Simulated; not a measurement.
# Bilayer H-MoTe2 in a field along the normal: induced dipole (PBEsol)

A gate puts a field across bilayer H-MoTe2. How large is the induced dipole, and what happens to the gap?

All values are computed: unnamed code, PBEsol, plane waves, no spin–orbit coupling; sawtooth field with a dipole correction, atoms held at their zero-field places, cell area 10.72 Å². The field is the one in the vacuum. Energy changes count from the zero-field run.

| field (V/Å) | dipole (e·Å) | energy change (meV) | gap on the path (eV) |
| --- | --- | --- | --- |
| 0.05 | 0.037 | -0.9 | 0.53 |
| 0.1 | 0.074 | -3.7 | 0.53 |
| 0.2 | 0.147 | -14.7 | 0.52 |
| 0.3 | ? | ? | ? |
| 0.4 | 0.295 | -58.9 | 0.51 |

**Fit.** A least-squares line through the shown values, as rounded, is dipole = 0.000 + 0.737 × field (V/Å); it misses them by 0.000 e·Å at most. The fit misses the rows by 0.000 e·Å on average, and their plain mean by 0.083 e·Å, so the fit does better. The slope is the electronic polarisability of the cell, α = 0.737 e·Å²/V. It also sets the energy, −αF²/2 for a sheet without a dipole of its own: -59.0 meV at 0.4 V/Å. From the weakest to the strongest field the gap on the path changes by -0.02 eV.

**The withheld row.** The prediction is 0.000 + 0.737 × (0.3) = 0.221 e·Å. The run gave dipole 0.221 e·Å, energy change -33.1 meV, gap on the path 0.52 eV. The miss in dipole is +0.000 e·Å, within the scatter of the fitted rows. The mean of the shown rows would have missed by +0.083 e·Å.

Ions don't move, so the lattice part of the screening is missing; semilocal functionals overestimate polarisabilities somewhat.

Measured cost of this study's runs, whether or not they are used above (Te2Mo, 6 atoms, cutoff 420 eV), all on 4 threads of Intel Xeon at 2.50GHz (Skylake/Cascade Lake), shared host:

| run | level | k-mesh | runs | wall time |
| --- | --- | --- | --- | --- |
| relaxation of atoms | PBEsol+D3(BJ) | 6×6×1 | 1 | 29 s |
| SCF, states at listed k-points and DOS | PBEsol | 12×12×1 | 1 | 31 s |
| SCF and bands | PBEsol | 12×12×1 | 5 | 50 to 53 s each |
